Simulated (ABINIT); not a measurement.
An input for ABINIT 10.8.3 (BAs (P6_3mc)):

```
acell 3*1.0 Angstrom
rprim 
  3.390934005812 -0.000000000003 0.000000000000
  -1.695467002904 2.936634991591 0.000000000000
  0.000000000000 0.000000000000 5.609546000000
ntypat 2
znucl 5 33
natom 4
typat 1 1 2 2
xred 
  0.333333333333 0.666666666667 0.374676000000
  0.666666666667 0.333333333333 0.874676000000
  0.333333333333 0.666666666667 0.000323000000
  0.666666666667 0.333333333333 0.500323000000
pp_dirpath "pseudos"
pseudos "B.upf, As.upf"
ecut 44
ngkpt 3 3 2
nshiftk 1
shiftk 0 0 0
kptopt 1
chksymbreak 0
istwfk *1
occopt 1
irdwfk 1
optdriver 4
nband 685
gwcalctyp 0
ecutsigx 44
symsigma 1
nkptgw 3
kptgw 
  0.0000000000 0.0000000000 0.0000000000
  0.3333333333 0.3333333333 0.0000000000
  0.0000000000 0.0000000000 0.5000000000
bdgw 
  25 29
  24 29
  23 28
ecuteps 10.76
irdscr 1
ppmodel 1
indata_prefix "in"
outdata_prefix "out"
tmpdata_prefix "tmp"
```

```sh
OMP_NUM_THREADS=1 mpirun -n 8 abinit run.abi > log
```

Estimate wall time and host memory on 8 MPI ranks of AMD EPYC 9B45 (Zen 5), shared host.

It took 1.9 min; on shared hardware allow 56 s to 3.7 min. Peak host memory was 4.1 GiB.

[Paths, hosts, dates, memory and timing lines, banners, echoed tables and standing remarks are left out of the program output.]

[Logs are printed without paths, hosts, clocks, repeated set-up lines and the standing remarks that a program may print on its own settings, such as how far it seeks lower states.]

[Runs of the session that timed out or met a known fault of the program may be left out.]

[Hosts, paths, dates, database ids (printed as entryN), source tags and the programs' standing remarks are cut or masked in the printed files.]

[G0W0 gaps are taken among the corrected bands and points alone; a level outside them can change the order at an edge.]

[Where the unnamed code stands beside ABINIT at settings called matched, ABINIT's density can come from a denser mesh and the files from another edition; pairs whose starting gaps differed by over 0.03 eV were left out, so agreement reads better than it is.]
